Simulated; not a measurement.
## Bands by layer and vacuum level of monolayer InSe

How far below the vacuum do the levels of monolayer InSe lie, and where along the normal do they sit?

What experiments report for this system:
- Band energy, depth of valence band inversion: VBM (along Gamma-K) above the upper valence band at Gamma: 50 meV (micro-ARPES; exfoliated monolayer under graphene; 100 K; Noisy data; graphene-covered monolayer; inversion depth small compared with its uncertainty). “Indirect to direct gap crossover in two-dimensional InSe revealed by ARPES”, 2019, arxiv:1901.06943.

Main program and level: unnamed code; DFT, PBEsol, plane-wave PAW, default files, scalar-relativistic, in the first sound run; inputs show where later runs differ.

Most raw output is cut from this account.

## Step 1: The structure

The cell holds 4 atoms: 2 Se and 2 In. Its edges and angles: a = 4.000 Å, b = 4.000 Å, c = 20.358 Å, α = 90.0°, β = 90.0°, γ = 120.0°. It derives from InSe. How the cell was made: sheets cut from a layered crystal; 1 sheet. Regions: L1, 1 atom (1 Se); L2, 1 atom (1 In); L3, 1 atom (1 In); rest, 1 atom (1 Se). Vacuum lies along c.

## Step 2: Relaxing the atoms

Levels and vacuum steps follow bond lengths, so the atoms are relaxed first. A dispersion term is on.

input.yaml reads:

```yaml
crystal:
  lattice:
    - [4.0, 0.0, 0.0]
    - [-2.0, 3.464101615, 0.0]
    - [0.0, 0.0, 20.357712]
  atoms:
    - { symbol: Se, position: [0.333333333, 0.666666667, 0.631589247] }
    - { symbol: In, position: [0.666666667, 0.333333333, 0.569360054] }
    - { symbol: In, position: [0.666666667, 0.333333333, 0.43080578] }
    - { symbol: Se, position: [0.333333333, 0.666666667, 0.368410753] }
kpoints:
  mp_grid: { grid: [6, 6, 1] }
scf:
  occupations: { method: fermi_dirac, width: 0.02 }
  n_extra_bands: 8
hamiltonian:
  xc: pbesol
  pseudopotentials: { kind: paw }
  dispersion: d3bj
output:
  forces: true
  write_potential: true
  volumetric_format: []
relax:
  f_tol: 0.03
  max_steps: 45
```

Started as:

```
$ dft run input.yaml --threads 4 --pin off --max-ram 10240MiB --backend cpu --events-out ev --progress --plain --runs-dir out
```

Run time: 7.5 s. Hardware: 4 threads of Arm Neoverse V1, shared host; peak memory 0.58 GiB; 28 s of CPU time.

The steps of the relaxation:

```tsv
step	energy less that of the first step (eV)	largest force component (eV/Å)
1	0.0000	0.3433
2	0.1209	1.5167
3	-0.0055	0.2706
4	-0.0106	0.0128
5	-0.0106	0.0130
```

Relaxation step 2 was tried and not accepted.

The run keeps the 6 symmetry operations that it works with, so distortions that break them were not tested.

The atoms that moved most (Å):

```tsv
atom	dx	dy	dz	length
In2	0.000	0.000	-0.034	0.034
In3	0.000	0.000	0.032	0.032
Se4	0.000	0.000	0.031	0.031
Se1	0.000	0.000	-0.029	0.029
```

Final coordinates:

```xyz
4
Lattice="4.0000 0.0000 0.0000 -2.0000 3.4641 0.0000 0.0000 0.0000 20.3577" Properties=species:S:1:pos:R:3
Se    0.0000    2.3094   12.8287
In    2.0000    1.1547   11.5564
In    2.0000    1.1547    8.8026
Se    0.0000    2.3094    7.5310
```

Numbers from this step:

```
free energy                                                         : -21901.9257 eV
Fermi energy                                                        : -0.02523 eV
symmetry operations                                                 : 6
gap on the k-mesh                                                   : 1.618 eV
ionisation potential, upper face                                    : 5.981 eV
upper vacuum level less the lowest empty level (Kohn–Sham affinity) : 4.362 eV
ionisation potential, lower face                                    : 5.981 eV
```

The relaxation ends 2.7 meV an atom lower, with a largest force component of 0.013 eV/Å.

## Step 3: Layer-resolved bands, DOS and potential

The main run: bands along the zone's path, the projected DOS and the planar potential.

input.yaml reads:

```yaml
crystal:
  lattice:
    - [3.9999999999, 0.0, 0.0]
    - [-2.0, 3.4641016151, 0.0]
    - [0.0, 0.0, 20.357712]
  atoms:
    - { symbol: Se, position: [0.3333333333, 0.6666666667, 0.6301632062] }
    - { symbol: In, position: [0.6666666667, 0.3333333333, 0.5676681333] }
    - { symbol: In, position: [0.6666666667, 0.3333333333, 0.4323986736] }
    - { symbol: Se, position: [0.3333333333, 0.6666666667, 0.3699358209] }
kpoints:
  mp_grid: { grid: [6, 6, 1] }
scf:
  occupations: { method: fermi_dirac, width: 0.02 }
  n_extra_bands: 8
hamiltonian:
  xc: pbesol
  pseudopotentials: { kind: paw }
output:
  forces: true
  write_potential: true
  volumetric_format: []
  efg: { contact_densities: true }
  dos:
    projected: true
    de: 0.05
    e_range: [-30, 12]
    method: { smearing: { sigma: 0.12, scheme: gaussian } }
  eigenstates:
    kpoints:
      - [0.33333333, 0.33333333, 0.0]
      - [0.31666667, 0.31666667, 0.0]
      - [0.3, 0.3, 0.0]
      - [0.28333333, 0.28333333, 0.0]
      - [0.26666667, 0.26666667, 0.0]
      - [0.25, 0.25, 0.0]
      # [... 40 more points ...]
      - [0.36666667, 0.26666667, 0.0]
      - [0.35, 0.3, 0.0]
    e_range: [-8.0, 6.0]
    unfold:
      supercell_matrix: [[1, 0, 0], [0, 1, 0], [0, 0, 1]]
      layers:
        axis: 3
        edges: [0.17345, 0.435758, 0.435858, 0.564046, 0.564146, 0.826649]
```

It took 13 s on 4 threads; peak memory 0.74 GiB; 51 s of CPU time.

Numbers from this step:

```yaml
free_energy: -21901.1067 eV
symmetry_operations: 12
zero_of_energy: valence-band maximum
share_of_occupied_states_in_no_projected_shell: 0.003 of the occupied states in the window
```

A(k,E), total over k along the path and E. Zero: valence-band maximum.

Ten even steps from '0' (0.04 eV⁻¹) to '9' (4.38 eV⁻¹), each cell a mean:
```
110001221133333235554333464111
222233233310001210012344322322
111111233310001220000000000111
333455431122122124310000012333
332100002211211222455444454333
000000000022122100001222200000
000000000001210000000000000000
000000000000000000000000000000
000000001111111110000000000000
000012222346864333321000000000
112321014689899654222322221111
553211454541013533566566544555
332247644200000143334555664333
114774331000000013211122234311
444311100122222110122221123444
220000122211111122100000000022
000002210000000000220000000000
222221000000000000012210011122
221111221100000111111122222222
222221111222222211122222223322
000000000000000000000000000000
000000000000000000000000000000
```
Columns: k along the path (Å⁻¹) from 0 to 2.48; rows upwards: E (eV) from -6.87 to 4.93.

A(k,E), top over k along the path and E. Zero: valence-band maximum.

Values in eV⁻¹, 12 rows by 16 columns, each cell a mean:
```
0.23 0.19 0.24 0.37 0.39 0.34 0.29 0.34 0.39 0.53 0.59 0.61 0.60 0.69 0.37 0.24
0.36 0.39 0.47 0.50 0.44 0.39 0.13 0.27 0.38 0.22 0.11 0.10 0.12 0.11 0.25 0.35
0.24 0.24 0.16 0.14 0.31 0.35 0.37 0.34 0.38 0.47 0.56 0.57 0.56 0.54 0.35 0.24
0.03 0.03 0.03 0.03 0.05 0.16 0.39 0.29 0.07 0.05 0.06 0.08 0.09 0.05 0.03 0.03
0.03 0.03 0.05 0.11 0.19 0.23 0.26 0.24 0.21 0.14 0.07 0.04 0.04 0.03 0.03 0.03
0.13 0.25 0.30 0.32 0.66 1.29 1.79 1.60 0.97 0.64 0.41 0.32 0.22 0.19 0.16 0.12
0.77 0.53 0.67 1.08 1.03 0.63 0.16 0.34 0.86 0.86 1.05 1.15 1.24 1.07 0.72 0.78
0.50 0.89 0.89 0.50 0.29 0.14 0.14 0.14 0.19 0.45 0.41 0.37 0.37 0.55 0.78 0.49
0.47 0.22 0.11 0.31 0.36 0.29 0.27 0.28 0.33 0.37 0.17 0.09 0.07 0.08 0.21 0.47
0.38 0.39 0.39 0.18 0.05 0.04 0.03 0.03 0.04 0.09 0.35 0.36 0.26 0.29 0.35 0.38
0.36 0.33 0.27 0.22 0.18 0.17 0.16 0.17 0.18 0.20 0.25 0.34 0.44 0.42 0.38 0.36
0.04 0.04 0.03 0.02 0.02 0.02 0.02 0.02 0.02 0.02 0.02 0.04 0.06 0.06 0.05 0.04
```
Columns: k along the path (Å⁻¹) from 0 to 2.48; rows upwards: E (eV) from -6.87 to 4.93.

A(k,E), middle over k along the path and E. Zero: valence-band maximum.

Ten even steps from '_' (0.02 eV⁻¹) to '@' (1.05 eV⁻¹), each cell a mean:
```
::..........::::..::++**++**++----++******====--++@@**::::::
************==--==++--______::==::____..::====++==--++##****
------------==++++::..________::::__________________..::----
==++**%%@@@@##==..__....__......--++--....________..==++====
####**--....____....____..____..::::++****++++==**%%########
....________________....__....________..::----==::..____....
________________________..__________________________________
____________________________________________________________
________________....__________....__________________________
______..::------------------------------::__________________
..::====--..____....::::..::::..........--++==--------::::..
##**--....__..::......________........::::::==++====++++**##
----::..::----....______________......::::::::--------------
__..--++++--::..__________________..........::----::::::..__
..::::::....______....::::::....____..::------::::::::::::..
....__________......................____________________....
__________....______________________....____________________
____......______________________________....________________
..........--======--::......::::--====::....................
------==--------==++**********++==------====----------------
____________________________________________________________
____________________________________________________________
```
Columns: k along the path (Å⁻¹) from 0 to 2.48; rows upwards: E (eV) from -6.87 to 4.93.

Peaks of A(k,E) at the labelled points: for each region the eleven nearest the zero at most, each over 6 % of that point's highest, and the highest may be left out; weight and spread sum the levels within three half widths or 0.3 eV, so near peaks share levels. Peaks of the spectral function, the first 40 of 67 rows:

```tsv
point	weight on	E (eV)	A (1/eV)	weight near the peak	rms spread of levels (eV)
K	total	-5.53	2.221	1	0
K	total	-4.73	2.245	1	0
K	total	-3.21	2.548	2	0.172
K	total	-2.89	2.568	2	0.172
K	total	-1.81	2.473	1	0
K	total	-1.25	3.331	2	0.089
K	total	2.51	2.25	1	0
K	total	3.25	2.306	1	0
K	total	4.05	2.273	1	0
K	top	-5.53	0.757	0.337	0
K	top	-4.73	1.001	0.451	0
K	top	-3.21	1.08	0.877	0.172
K	top	-2.89	1.153	0.877	0.172
K	top	-1.81	0.944	0.382	0
K	top	-1.29	1.234	0.673	0.085
K	top	2.51	0.489	0.211	0
K	top	3.25	0.758	0.337	0
K	top	4.05	0.485	0.205	0
K	middle	-5.53	0.706	0.327	0
K	middle	-4.73	0.242	0.098	0
K	middle	-3.21	0.388	0.245	0.164
K	middle	-2.89	0.263	0.245	0.164
K	middle	-1.81	0.586	0.236	0
K	middle	-1.13	1.272	0.654	0.069
K	middle	2.51	1.271	0.578	0
K	middle	3.25	0.789	0.326	0
K	middle	4.05	1.303	0.59	0
Γ	total	-5.47	2.143	1	0
Γ	total	-3.05	2.162	1	0
Γ	total	-0.45	8.208	5	0.158
Γ	total	1.63	2.232	1	0
Γ	total	2.77	2.221	1	0
Γ	top	-5.47	0.411	0.19	0
Γ	top	-3.05	0.849	0.393	0
Γ	top	-0.45	3.89	2.291	0.147
Γ	top	1.63	0.973	0.437	0
Γ	top	2.77	0.957	0.433	0
Γ	middle	-5.47	1.32	0.62	0
Γ	middle	-3.05	0.463	0.215	0
Γ	middle	-0.45	0.427	0.419	0.195
```

The DOS has structure finer than the step of the table below, so its rows give means over 1 eV, whole bins alone (the curve runs from -16.0 to 6.00 eV). Peaks (eV: height): total -13.7: 34.4, -11.4: 6.76, -1.4: 7.53, 5.3: 10.2; Se 4p -2.7: 2.58, -2.2: 3.38, -1.4: 6.24, -0.8: 3.37; In 5p -2.7: 1.74, 2.7: 1.77, 4.3: 3.63, 5.3: 5.84; Se 4s -14.1: 1.39, -12.3: 1.36, -11.8: 2.53, -11.4: 4.70; In 5s -5.5: 2.45, -4.7: 1.16, 2.7: 1.07, 3.0: 1.76.

DOS against E, zero at the valence-band maximum; means over each step; values in states/eV/cell:

```tsv
E (eV)	total	Se 4p	In 5p	Se 4s	In 5s	In 4d
-15	9.5e-5	0	0	1.2e-5	0	8.2e-5
-14	16.8	0.0713	0.0829	0.470	0.0230	16.2
-13	3.29	0.00811	0.0151	0.0880	0.0267	3.15
-12	2.34	0.0218	0.315	1.53	0.157	0.313
-11	1.55	0.00417	0.192	1.08	0.0241	0.246
-10	0	0	0	0	0	0
-9	0	0	0	0	0	0
-8	0	0	0	0	0	0
-7	0	0	0	0	0	0
-6	0.745	0.253	0.0453	0.0191	0.420	0.00342
-5	2.18	0.791	0.315	0.111	0.943	0.00847
-4	0.683	0.344	0.0599	0.0516	0.218	0.00402
-3	1.85	1.04	0.543	0.0696	0.174	0.00831
-2	3.77	2.80	0.798	0.0436	0.0731	0.0271
-1	3.58	2.67	0.725	0.0254	0.109	0.0269
0	1.18	0.843	0.217	0.00650	0.0862	0.00678
1	0.00661	0.00211	0.00127	0.00101	0.00212	0
2	0.734	0.218	0.285	0.0477	0.144	0.00267
3	3.16	1.07	0.875	0.116	0.956	0.00850
4	1.85	0.297	1.15	0.0990	0.0918	0.00385
5	4.00	0.702	2.23	0.100	0.240	0.00553
```

Sums over each group's atoms; a table of it gives point samples, which can step over narrow peaks. The DOS of the group by E, zero at the valence-band maximum; 7 of 10 lines; values in states/eV:

```tsv
E (eV)	layer 1: Se 4p	other layers: Se 4p	layer 2: In 5p	layer 3: In 5p	layer 1: Se 4s	other layers: Se 4s	layer 2: In 5s
-15	0	0	0	0	0	0	0
-14	0.0429	0.0429	0.0831	0.0831	0.503	0.503	0.0246
-13	1.1e-4	1.1e-4	2.4e-4	2.4e-4	0.00121	0.00121	6.2e-4
-12	0.0116	0.0116	0.144	0.144	0.664	0.664	0.0735
-11	1.4e-4	1.4e-4	0.0149	0.0149	0.0902	0.0902	7.1e-4
-10	0	0	0	0	0	0	0
-9	0	0	0	0	0	0	0
-8	0	0	0	0	0	0	0
-7	0	0	0	0	0	0	0
-6	0.00487	0.00487	6.6e-4	6.6e-4	7.9e-5	7.9e-5	0.00725
-5	0.180	0.180	0.0660	0.0660	0.0138	0.0138	0.155
-4	0.228	0.228	0.0346	0.0346	0.0395	0.0395	0.148
-3	0.298	0.298	0.109	0.109	0.0234	0.0234	0.0693
-2	0.873	0.873	0.315	0.315	0.0152	0.0152	0.0207
-1	0.662	0.662	0.275	0.275	0.00588	0.00588	0.0527
0	0.595	0.595	0.139	0.139	0.00277	0.00277	0.0595
1	0	0	0	0	0	0	0
2	0.0109	0.0109	0.0167	0.0167	0.00291	0.00291	0.00275
3	0.596	0.596	0.144	0.144	0.0259	0.0259	0.715
4	0.0662	0.0662	0.216	0.216	0.0252	0.0252	0.00747
5	0.262	0.262	0.864	0.864	0.0451	0.0451	0.0337
```

Simulated valence spectra by photon energy, shown to 13 eV, since a deeper line would dwarf them at some energies; the 100 % can be that line's tail at the edge; this run's widths, added to any smearing of the DOS itself: Gaussian 0.1 eV, Lorentzian 0.05 eV plus 0.03 an eV of depth. The intensity by binding energy, zero at the valence-band maximum; values in % of the maximum within 13 eV:

```tsv
binding energy (eV)	21.2 eV	40.8 eV	1486.7 eV	9251.7 eV
-1.0	0.436	0.351	0.481	0.363
-0.5	0.913	0.494	0.750	0.613
0.0	26.5	7.22	14.1	13.4
0.5	26.5	7.35	14.0	12.5
1.0	26.6	7.49	14.6	14.0
1.5	97.2	25.7	48.9	39.4
2.0	38.2	10.5	20.2	17.6
2.5	29.0	8.19	16.2	16.0
3.0	13.7	4.37	9.04	11.4
3.5	4.50	1.88	3.86	5.77
4.0	7.82	3.09	7.06	12.2
4.5	10.7	3.94	8.97	15.3
5.0	9.33	3.84	9.24	17.8
5.5	17.8	7.99	22.8	53.4
6.0	2.23	1.71	3.38	6.18
6.5	0.618	1.21	1.69	1.95
7.0	0.331	1.26	1.54	1.33
7.5	0.218	1.42	1.64	1.21
8.0	0.158	1.65	1.87	1.28
8.5	0.121	1.98	2.23	1.49
9.0	0.0971	2.44	2.76	1.90
9.5	0.0799	3.11	3.58	2.63
10.0	0.0671	4.18	4.98	4.13
10.5	-	6.21	8.00	8.21
11.0	-	13.2	20.8	30.6
11.5	-	31.7	57.4	98.7
12.0	-	29.2	44.9	63.9
12.5	-	39.6	47.3	40.4
```

Maxima picked by a test of local sharpness, so broad peaks and shoulders can be missing; peaks within 0.45 eV of a curve's cut are left out. Valence peaks, by row, the first 40 of 47 rows:

```tsv
photon energy (eV)	binding energy (eV)	height (% of the maximum within 13 eV)	main shell	its share (%)
21.2	5.473	18.12	Se 4p	93.62
21.2	4.723	19.17	Se 4p	95.42
21.2	4.273	10.2	Se 4p	96.16
21.2	3.873	9.385	Se 4p	96.96
21.2	3.223	14.79	Se 4p	95.84
21.2	2.673	38.62	Se 4p	90
21.2	2.123	53.46	Se 4p	93.57
21.2	1.473	100	Se 4p	96.91
21.2	0.7729	56.07	Se 4p	93.88
21.2	0.4229	27.52	Se 4p	95.64
21.2	0.07285	30.48	Se 4p	95.76
40.8	13.67	578	In 4d	99.79
40.8	11.47	31.85	In 4d	79.39
40.8	5.423	8.234	Se 4p	47.86
40.8	4.723	6.521	Se 4p	66.61
40.8	3.223	5.042	Se 4p	66.73
40.8	2.673	10.87	Se 4p	75.92
40.8	2.123	14.65	Se 4p	81.03
40.8	1.473	26.48	Se 4p	86.88
40.8	0.7729	15.39	Se 4p	81.18
40.8	0.07285	8.3	Se 4p	83.49
1487	13.72	566.3	In 4d	99
1487	11.47	57.87	Se 4s	54.23
1487	5.423	23.82	In 5s	46.24
1487	4.723	15.35	Se 4p	53.89
1487	4.273	8.761	Se 4p	50.62
1487	3.873	8.443	Se 4p	48.74
1487	3.223	11.52	Se 4p	55.62
1487	2.673	22.12	Se 4p	71.07
1487	2.123	28.18	Se 4p	80.27
1487	1.473	50.2	Se 4p	87.3
1487	0.7729	30.16	Se 4p	78.93
1487	0.3729	14.8	Se 4p	79.12
1487	0.07285	16.3	Se 4p	80.97
9252	13.72	156.8	In 4d	90.54
9252	11.47	100	Se 4s	89.67
9252	5.423	56.48	In 5s	72.04
9252	4.723	26.83	In 5s	65.71
9252	4.273	15	In 5s	56.66
9252	3.873	14.87	In 5s	52.64
```

From the valence-band maximum. Planar mean, electrostatic potential against z:

z (Å), planar mean, electrostatic potential (eV) and a bar from the least value:
```
        0       5.98 ##############################
        1       5.98 ##############################
        2       5.98 ##############################
        3       5.98 ##############################
        4       5.98 ##############################
        5       5.96 ##############################
        6       5.56 #############################
        7      -0.01 ################
        8      -4.82 ####
        9      -5.90 ##
       10       2.86 #######################
       11      -2.87 #########
       12      -6.59 
       13      -1.53 ############
       14       4.79 ###########################
       15       5.92 ##############################
       16       5.98 ##############################
       17       5.98 ##############################
       18       5.98 ##############################
       19       5.98 ##############################
       20       5.98 ##############################
```

(Continued in part 2 of 2.)

[Logs are printed without paths, hosts, clocks, repeated set-up lines and the standing remarks that a program may print on its own settings, such as how far it seeks lower states.]

[Hosts, paths, dates, database ids (printed as entryN), source tags and the programs' standing remarks are cut or masked in the printed files.]

[Maps of the electrostatic potential energy from the program leave out the sawtooth potential of an applied field or a dipole correction, so their vacuum need not be flat; work functions include it.]
